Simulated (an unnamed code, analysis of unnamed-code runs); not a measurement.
**Sn_Ca in CaO (Fm-3m), charge 0**

Aim: the structure, spin and electronic states of Sn_Ca in CaO (Fm-3m) with charge 0. The model is a cell of 64 host atoms with 1 Ca taken out and 1 Sn put in.

Program: the unnamed code. Level of theory: plane-wave PAW DFT, LDA; relaxation and single points of a defect supercell. Results are calculated unless marked as measured.

### Step 1. The structure

The cell holds 64 atoms: 31 Ca, 32 O and 1 Sn. Its edges and angles: a = 9.416 Å, b = 9.416 Å, c = 9.416 Å, α = 90.0°, β = 90.0°, γ = 90.0°. It derives from CaO (space group Fm-3m). Nearest the centre at fractional (0.500, 0.500, 0.500): Sn57 at 0.00 Å, O63 at 2.35 Å, O62 at 2.35 Å, O61 at 2.35 Å, O31 at 2.35 Å, O46 at 2.35 Å, O53 at 2.35 Å, Ca58 at 3.33 Å.

Coordinates:

```xyz
64
Lattice="9.4158 0.0000 0.0000 0.0000 9.4158 0.0000 0.0000 0.0000 9.4158" Properties=species:S:1:pos:R:3 pbc="T T T"
Ca    0.0000    0.0000    0.0000
Ca    0.0000    2.3540    2.3540
Ca    2.3540    0.0000    2.3540
Ca    2.3540    2.3540    0.0000
O     0.0000    0.0000    2.3540
O     0.0000    2.3540    0.0000
O     2.3540    0.0000    0.0000
O     2.3540    2.3540    2.3540
Ca    0.0000    0.0000    4.7079
Ca    0.0000    2.3540    7.0619
Ca    2.3540    0.0000    7.0619
Ca    2.3540    2.3540    4.7079
O     0.0000    0.0000    7.0619
O     0.0000    2.3540    4.7079
O     2.3540    0.0000    4.7079
O     2.3540    2.3540    7.0619
Ca    0.0000    4.7079    0.0000
Ca    0.0000    7.0619    2.3540
Ca    2.3540    4.7079    2.3540
Ca    2.3540    7.0619    0.0000
O     0.0000    4.7079    2.3540
O     0.0000    7.0619    0.0000
O     2.3540    4.7079    0.0000
O     2.3540    7.0619    2.3540
Ca    0.0000    4.7079    4.7079
Ca    0.0000    7.0619    7.0619
Ca    2.3540    4.7079    7.0619
Ca    2.3540    7.0619    4.7079
O     0.0000    4.7079    7.0619
O     0.0000    7.0619    4.7079
O     2.3540    4.7079    4.7079
O     2.3540    7.0619    7.0619
Ca    4.7079    0.0000    0.0000
Ca    4.7079    2.3540    2.3540
Ca    7.0619    0.0000    2.3540
Ca    7.0619    2.3540    0.0000
O     4.7079    0.0000    2.3540
O     4.7079    2.3540    0.0000
O     7.0619    0.0000    0.0000
O     7.0619    2.3540    2.3540
Ca    4.7079    0.0000    4.7079
Ca    4.7079    2.3540    7.0619
Ca    7.0619    0.0000    7.0619
Ca    7.0619    2.3540    4.7079
O     4.7079    0.0000    7.0619
O     4.7079    2.3540    4.7079
O     7.0619    0.0000    4.7079
O     7.0619    2.3540    7.0619
Ca    4.7079    4.7079    0.0000
Ca    4.7079    7.0619    2.3540
Ca    7.0619    4.7079    2.3540
Ca    7.0619    7.0619    0.0000
O     4.7079    4.7079    2.3540
O     4.7079    7.0619    0.0000
O     7.0619    4.7079    0.0000
O     7.0619    7.0619    2.3540
Sn    4.7079    4.7079    4.7079
Ca    4.7079    7.0619    7.0619
Ca    7.0619    4.7079    7.0619
Ca    7.0619    7.0619    4.7079
O     4.7079    4.7079    7.0619
O     4.7079    7.0619    4.7079
O     7.0619    4.7079    4.7079
O     7.0619    7.0619    7.0619
```

Screening for the image-charge correction: ε∞ = 3.86, ε0 = 15.75, from a response run on this crystal (DFPT, PBEsol) at that run's own cell.

The cell's shortest repeat is 9.4 Å.

### Step 2. Geometry, LDA

Each atom starts 0.05 Å or so off its site in a random direction: a symmetric start keeps its symmetry, and would miss off-centre moves and Jahn–Teller distortions. Forces are taken at the zone centre alone.

q0.relax_smeared/input.yaml

```yaml
crystal:
  lattice:
    - [4.70791184, 0.0, 0.0]
    - [0.0, 4.70791184, 0.0]
    - [0.0, 0.0, 4.70791184]
  atoms:
    - { symbol: Ca, position: [0.0, 0.0, 0.0] }
    - { symbol: Ca, position: [0.0, 0.5, 0.5] }
    - { symbol: Ca, position: [0.5, 0.0, 0.5] }
    - { symbol: Ca, position: [0.5, 0.5, 0.0] }
    - { symbol: O, position: [0.0, 0.0, 0.5] }
    - { symbol: O, position: [0.0, 0.5, 0.0] }
    - { symbol: O, position: [0.5, 0.0, 0.0] }
    - { symbol: O, position: [0.5, 0.5, 0.5] }
  supercell: [2, 2, 2]
  defects: [{ substitution: { at: 56, symbol: Sn } }]
basis:
  ecutwfc: 420
  xc_grid: 2
hamiltonian:
  xc: lda
kpoints:
  mp_grid: { grid: [1, 1, 1] }
scf:
  occupations: { method: fermi_dirac, width: 0.01 }
  max_iter: 100
output:
  forces: true
  charged_corrections: { epsilon: 3.86, static_epsilon: 15.75 }
relax:
  f_tol: 0.01
  max_steps: 80
  random_displacement: { amplitude: 0.05, seed: 993 }
checkpoint:
  write: "../q0.relax_smeared.run"
  compress: false
  write_wavefunctions: true
  write_every: 100000
```

The run is started by

```console
dft run input.yaml --threads 8 --pin off --max-ram 14131MiB --backend cpu --events-out ev --progress --plain --runs-dir out
```

Numbers of over 12 decimals in the logs are rounded to 6 here.

The log of the run:

```text
[... repeated set-up lines and file paths are left out, and long positions are rounded to six places ...]
Engine: dft, aarch64-unknown-linux-gnu
Pseudopotentials: kind: paw
Pseudopotential: Ca, paw, valence charge 10, recommended cutoff 420 eV (normal), Ca.paw
Pseudopotential: O, paw, valence charge 6, recommended cutoff 420 eV (normal), O.paw
Pseudopotential: Sn, paw, valence charge 14, recommended cutoff 420 eV (normal), Sn.paw
Functional definition: SPW92
  exchange = slater_x
  correlation = pw_c
Crystal: 64 atoms, lattice volume = 834.786 Å³
Basis set: ecut = 420 eV, 16279 PW (Γ), exchange–correlation on 128×128×128 points (8 copies of the dense FFT grid, shifted against one another)
Bands: 322, of which v1, the nominal top of the filled ones, is band 258 counted from 1 (257 counted from 0)
Symmetry: 1 space group operations
k-points: 1
Non-local potential: Ca, projectors of the file, l = 0: 3, l = 1: 2, l = 2: 2
Non-local potential: O, projectors of the file, l = 0: 2, l = 1: 2, l = 2: 1
Non-local potential: Sn, projectors of the file, l = 0: 2, l = 1: 2, l = 2: 2, l = 3: 2
PAW form: soft (Blöchl's): semilocal exchange-correlation on the pseudo side does not see the compensation charge
PAW frozen core: Ca, regenerated for the run's functional, and the local potential with it (the file was generated under x = pbe(κ = 0.804, μ = 0.219515), c = pbe(β = 0.066725))
PAW frozen core: O, regenerated for the run's functional, and the local potential with it (the file was generated under x = pbe(κ = 0.804, μ = 0.219515), c = pbe(β = 0.066725))
PAW frozen core: Sn, regenerated for the run's functional, and the local potential with it (the file was generated under x = pbe(κ = 0.804, μ = 0.219515), c = pbe(β = 0.066725))
PAW one-centre angular grid: Ca, 110 points (default); XC on 64 Gauss nodes
PAW one-centre angular grid: O, 110 points (default); XC on 64 Gauss nodes
PAW one-centre angular grid: Sn, 590 points (default); XC on 64 Gauss nodes
Initial density: superposition of atomic densities (neutral atoms: chi_scale 0, normalization atom), corrected by the library's trained network
Initial wavefunctions: pseudopotential atomic-orbital guess
Functional: x = slater, c = lda
SCF iter   1: F=—  HF=-78711.630102 eV  |F-HF|=—  |Δ(HF+E_count)|=         —  Δρ=1.51e-2  dr2=2.11e0  ethr=1.77e-3  ⟨swp⟩=6.0  Hψ=1263  notcnv=0  defer=51
preconditioner: auto → Resta (q_TF=auto, 2.518 Å⁻¹)  ε∞=3.6  [insulator: Δε(μ)=1.548 eV  Ē_g=16.944 eV  σ=0.010 eV  W_gap=1.00  n_scr=250 (ndim 8)  ℏωp=27.4 eV  f_vac=0.000  D(μ)=0.00/eV (n_scr^D=0)  ε∞_Penn≈3.6]
SCF iter   2: F=—  HF=-78711.159424 eV  |F-HF|=—  |Δ(HF+E_count)|=   4.71e-1  Δρ=5.09e-3  dr2=3.21e-1  ethr=4.08e-4  ⟨swp⟩=2.0  Hψ=460  notcnv=0  defer=55
SCF iter   3: F=—  HF=-78711.062804 eV  |F-HF|=—  |Δ(HF+E_count)|=   9.66e-2  Δρ=1.68e-3  dr2=4.60e-2  ethr=6.21e-5  ⟨swp⟩=3.0  Hψ=378  notcnv=0  defer=55
SCF iter   4: F=—  HF=-78711.046695 eV  |F-HF|=—  |Δ(HF+E_count)|=   1.61e-2  Δρ=3.63e-4  dr2=2.00e-3  ethr=8.92e-6  ⟨swp⟩=3.0  Hψ=481  notcnv=0  defer=55
SCF iter   5: F=—  HF=-78711.048359 eV  |F-HF|=—  |Δ(HF+E_count)|=   1.66e-3  Δρ=1.52e-4  dr2=1.96e-4  ethr=3.88e-7  ⟨swp⟩=2.0  Hψ=408  notcnv=0  defer=55
SCF iter   6: F=—  HF=-78711.048323 eV  |F-HF|=—  |Δ(HF+E_count)|=   3.64e-5  Δρ=5.04e-5  dr2=1.78e-5  ethr=3.81e-8  ⟨swp⟩=2.0  Hψ=396  notcnv=0  defer=55
SCF iter   7: F=-78711.048319 eV  HF=-78711.048319 eV  |F-HF|=4.14e-7  |Δ(HF+E_count)|=   3.71e-6  Δρ=9.25e-6  dr2=6.99e-7  ethr=4.84e-10  ⟨swp⟩=4.0  Hψ=939  notcnv=0
SCF 1 converged in 7 iterations: F = -78711.048319 eV  dr2 = 6.99e-7
  greatest PAW one-centre occupation: 0.996 electrons in one spin orbital (limit 2), on the Ca atom at site 40 (counted from 0), in its partial waves of l = 0
relax step   1: F+E_penalty+E_count = -78711.04831871 eV  Δ(F+E_penalty+E_count) = +0.000e0 eV  max|allowed force component| = 1.588e0 eV/Å  Δτ_max = 0.0000 Å  (7 SCF iters, dr2 threshold 2.50e-6 eV, accepted)
[... the SCF cycles and remarks between the steps are left out from here to the last step ...]
relax step   2: F+E_penalty+E_count = -78711.75579932 eV  Δ(F+E_penalty+E_count) = -7.075e-1 eV  max|allowed force component| = 7.449e-1 eV/Å  Δτ_max = 0.1942 Å  (6 SCF iters, dr2 threshold 1.00e-4 eV, accepted)
relax step   3: F+E_penalty+E_count = -78712.23801722 eV  Δ(F+E_penalty+E_count) = -4.822e-1 eV  max|allowed force component| = 4.099e-2 eV/Å  Δτ_max = 0.0703 Å  (6 SCF iters, dr2 threshold 3.47e-5 eV, accepted)
relax step   4: F+E_penalty+E_count = -78712.24109397 eV  Δ(F+E_penalty+E_count) = -3.077e-3 eV  max|allowed force component| = 5.472e-3 eV/Å  Δτ_max = 0.0215 Å  (6 SCF iters, dr2 threshold 1.05e-7 eV, accepted)
iter 1 solved again at ethr=9.33e-12 eV; its pass at ethr=3.10e-3 eV (dr2=4.81e-8 eV) is discarded
SCF iter   1: F=—  HF=-78712.241094 eV  |F-HF|=—  |Δ(HF+E_count)|=         —  Δρ=2.66e-6  dr2=4.85e-8  ethr=9.33e-12  ⟨swp⟩=1.0  Hψ=895  notcnv=0  defer=55
iter 2 did not close the SCF: its close was put off for the readings that it lacked (scf_convergence_deferred on its scf_iter line)
SCF iter   2: F=-78712.241094 eV  HF=-78712.241094 eV  |F-HF|=1.96e-9  |Δ(HF+E_count)|=   6.69e-9  Δρ=9.65e-7  dr2=8.29e-9  ethr=9.33e-12  ⟨swp⟩=2.0  Hψ=484  notcnv=0  defer=55
iter 3 did not close the SCF: its close was put off for the readings that it lacked (scf_convergence_deferred on its scf_iter line)
SCF iter   3: F=-78712.241094 eV  HF=-78712.241094 eV  |F-HF|=5.82e-10  |Δ(HF+E_count)|=  5.82e-11  Δρ=4.19e-7  dr2=1.94e-9  ethr=1.61e-12  ⟨swp⟩=2.0  Hψ=268  notcnv=0  defer=55
iter 4 did not close the SCF: its close was put off for the readings that it lacked (scf_convergence_deferred on its scf_iter line)
SCF iter   4: F=-78712.241094 eV  HF=-78712.241094 eV  |F-HF|=4.37e-11  |Δ(HF+E_count)|=  1.46e-10  Δρ=4.65e-8  dr2=3.79e-11  ethr=1.00e-12  ⟨swp⟩=2.0  Hψ=268  notcnv=0  defer=55
iter 5 did not close the SCF: its close was put off for the readings that it lacked (scf_convergence_deferred on its scf_iter line)
SCF iter   5: F=-78712.241094 eV  HF=-78712.241094 eV  |F-HF|=1.46e-11  |Δ(HF+E_count)|=  1.46e-11  Δρ=2.60e-8  dr2=6.73e-12  ethr=1.00e-12  ⟨swp⟩=1.0  Hψ=267  notcnv=0  defer=55
SCF iter   6: F=-78712.241094 eV  HF=-78712.241094 eV  |F-HF|=0.00e0  |Δ(HF+E_count)|=    0.00e0  Δρ=9.39e-9  dr2=5.60e-13  ethr=1.00e-12  ⟨swp⟩=1.0  Hψ=593  notcnv=0
SCF 5 converged in 6 iterations: F = -78712.241094 eV  dr2 = 5.60e-13
relax step   5: F+E_penalty+E_count = -78712.24109399 eV  Δ(F+E_penalty+E_count) = -2.430e-8 eV  max|allowed force component| = 5.458e-3 eV/Å  Δτ_max = 0.0000 Å  (6 SCF iters, accepted)
NSCF: frozen V_eff on 1 k-points
the band table was solved once a step of the walk had ended and its energy, with any forces and stress, was formed, with the checks that follow a solve (1300 applications of the Hamiltonian). They found nothing against the state; [...]
SCF converged after 6 iterations
Free energy (F): -78712.241094 eV
Harris-Foulkes:  -78712.241094 eV  (|F-HF|=0.00e0)
Internal energy: -78712.241094 eV  (E = F + TS)
E sigma→0 (E₀):  -78712.241094 eV
Fermi energy:    10.525064 eV
--- Per-component energies (eV) ---
  E_band       = -2851.277498
  E_kinetic    = 14506.384969
  E_local      = -27593.133519  (includes V_loc(G=0)·N_el)
  E_nonlocal   = 3649.617146
  E_hartree    = 9308.789519
  E_xc         = -6974.192733
  E_vxc        = -8461.337084  (∫ρ·V_xc dr)
  E_paw        = -34005.117536  (= ΣΔE_a)
  E_vpaw       = -3570.467791  (= ΣTr[D̂ρ^β])
  E_aug_tail   = 0.079770  (compensation charges beyond the density's cutoff)
  E_ewald      = -37616.973236
  E_core_change = 12.304525  (= ΣΔE_core)
  E_smearing   = -0.000000  (= −TS)
  E_closure    = 0.000000  (closes the sum)
  Σ components = -78712.241094   (vs F -78712.241094, Δ=0.00e0)
--- Forces (eV/Å), atoms counted from 1 ---
  atom   1  Ca     0.00039099     0.00010023     0.00011743
  atom   2  Ca    -0.00016365     0.00059258     0.00046646
  [... 9 atoms left out ...]
  atom  12  Ca     0.00029590    -0.00043775    -0.00062846
  [... 18 atoms left out ...]
  atom  31  O      0.00499019     0.00204241     0.00081959
  [... 2 atoms left out ...]
  atom  34  Ca    -0.00005451     0.00019640    -0.00083121
  [... 7 atoms left out ...]
  atom  42  Ca    -0.00047493    -0.00109407    -0.00008639
  [... 3 atoms left out ...]
  atom  46  O     -0.00002512     0.00206837     0.00008286
  [... 6 atoms left out ...]
  atom  53  O     -0.00091788    -0.00008083     0.00202268
  [... 3 atoms left out ...]
  atom  57  Sn     0.00058885     0.00177987    -0.00073761
  [... 3 atoms left out ...]
  atom  61  O      0.00053894     0.00092470    -0.00545814
  atom  62  O     -0.00072616    -0.00516920    -0.00029570
  atom  63  O     -0.00188594     0.00028664    -0.00101057
  [... 1 atom left out ...]
  max |Σ_I F_I| component: 1.21e-6 eV/Å
--- Band table (eV) ---
  k-point 0: bands = ["-28.8215", "-28.7565", "-28.7564", "-28.7564", [... 314 left out ...] "16.0804", "16.0859", "16.0859", "16.0958"]
--- Relaxed structure (5 steps of the walk, 5 accepted, 0 SCFs on fresh bases) ---
  F+E_penalty+E_count = -78712.24109399 eV   max|allowed force component| = 5.458e-3 eV/Å
  atoms:
    - { symbol: Ca, position: [-8.284279317426923e-5, -0.000163, -0.000166] }
    - { symbol: Ca, position: [-7.881718247317852e-5, 0.249842, 0.249845] }
    [... 9 atoms left out ...]
    - { symbol: Ca, position: [0.249042, 0.249069, 0.499868] }
    [... 18 atoms left out ...]
    - { symbol: O, position: [0.238524, 0.499786, 0.499821] }
    [... 2 atoms left out ...]
    - { symbol: Ca, position: [0.499910, 0.248999, 0.249024] }
    [... 7 atoms left out ...]
    - { symbol: Ca, position: [0.499922, 0.249084, 0.750735] }
    [... 3 atoms left out ...]
    - { symbol: O, position: [0.499925, 0.238911, 0.499854] }
    [... 6 atoms left out ...]
    - { symbol: O, position: [0.499943, 0.499828, 0.238896] }
    [... 3 atoms left out ...]
    - { symbol: Sn, position: [0.499973, 0.499703, 0.499796] }
    [... 3 atoms left out ...]
    - { symbol: O, position: [0.499919, 0.499800, 0.761304] }
    - { symbol: O, position: [0.499947, 0.761314, 0.499849] }
    - { symbol: O, position: [0.760922, 0.499835, 0.499872] }
    [... 1 atom left out ...]
```

It took 17 s on 8 threads of Arm Neoverse V1, shared host; peak memory 1.1 GiB; 2 min of CPU time.

The steps of the relaxation:

| step | energy less that of the first step (eV) | largest force component (eV/Å) |
| --- | --- | --- |
| 1 | 0.0000 | 1.5875 |
| 2 | -0.7075 | 0.7449 |
| 3 | -1.1897 | 0.0410 |
| 4 | -1.1928 | 0.0055 |
| 5 | -1.1928 | 0.0055 |

The atoms that moved most (Å, from the sites as typed, ahead of the random displacement, the mean shift of all atoms taken out):

| atom | dx | dy | dz | length |
| --- | --- | --- | --- | --- |
| O62 | 0.000 | 0.108 | 0.000 | 0.108 |
| O61 | 0.000 | 0.000 | 0.108 | 0.108 |
| O31 | -0.107 | -0.001 | 0.000 | 0.107 |
| O63 | 0.104 | 0.000 | 0.000 | 0.104 |
| O53 | 0.000 | 0.000 | -0.103 | 0.103 |
| O46 | 0.000 | -0.103 | 0.000 | 0.103 |
| O55 | 0.015 | 0.000 | 0.000 | 0.015 |
| O38 | 0.000 | -0.015 | 0.000 | 0.015 |

The largest force component ends at 0.0055 eV/Å, within the tolerance of 0.01 eV/Å. The energy fell by 1.19 eV, counted from the randomly displaced start.

Neighbours of Sn57 at the end:

| atom | distance (Å) |
| --- | --- |
| O46 | 2.456 |
| O53 | 2.457 |
| O63 | 2.457 |
| O31 | 2.462 |
| O61 | 2.462 |
| O62 | 2.463 |
| Ca34 | 3.339 |
| Ca44 | 3.339 |
| Ca51 | 3.339 |
| Ca42 | 3.339 |
| Ca12 | 3.339 |
| Ca59 | 3.340 |
| Ca19 | 3.340 |
| Ca27 | 3.340 |
| Ca50 | 3.340 |
| Ca58 | 3.340 |

(Part 1 of 2 ends here.)

[Logs are printed without paths, hosts, clocks, repeated set-up lines and the standing remarks that a program may print on its own settings, such as how far it seeks lower states.]

[Hosts, paths, dates, database ids (printed as entryN), source tags and the programs' standing remarks are cut or masked in the printed files.]

[A defect's name tells the site on which it was built; relaxed atoms can leave that site.]

[For some hosts the program warned that the k-mesh of the response run may be too coarse for force constants and the static dielectric constant; such warnings are not shown here.]
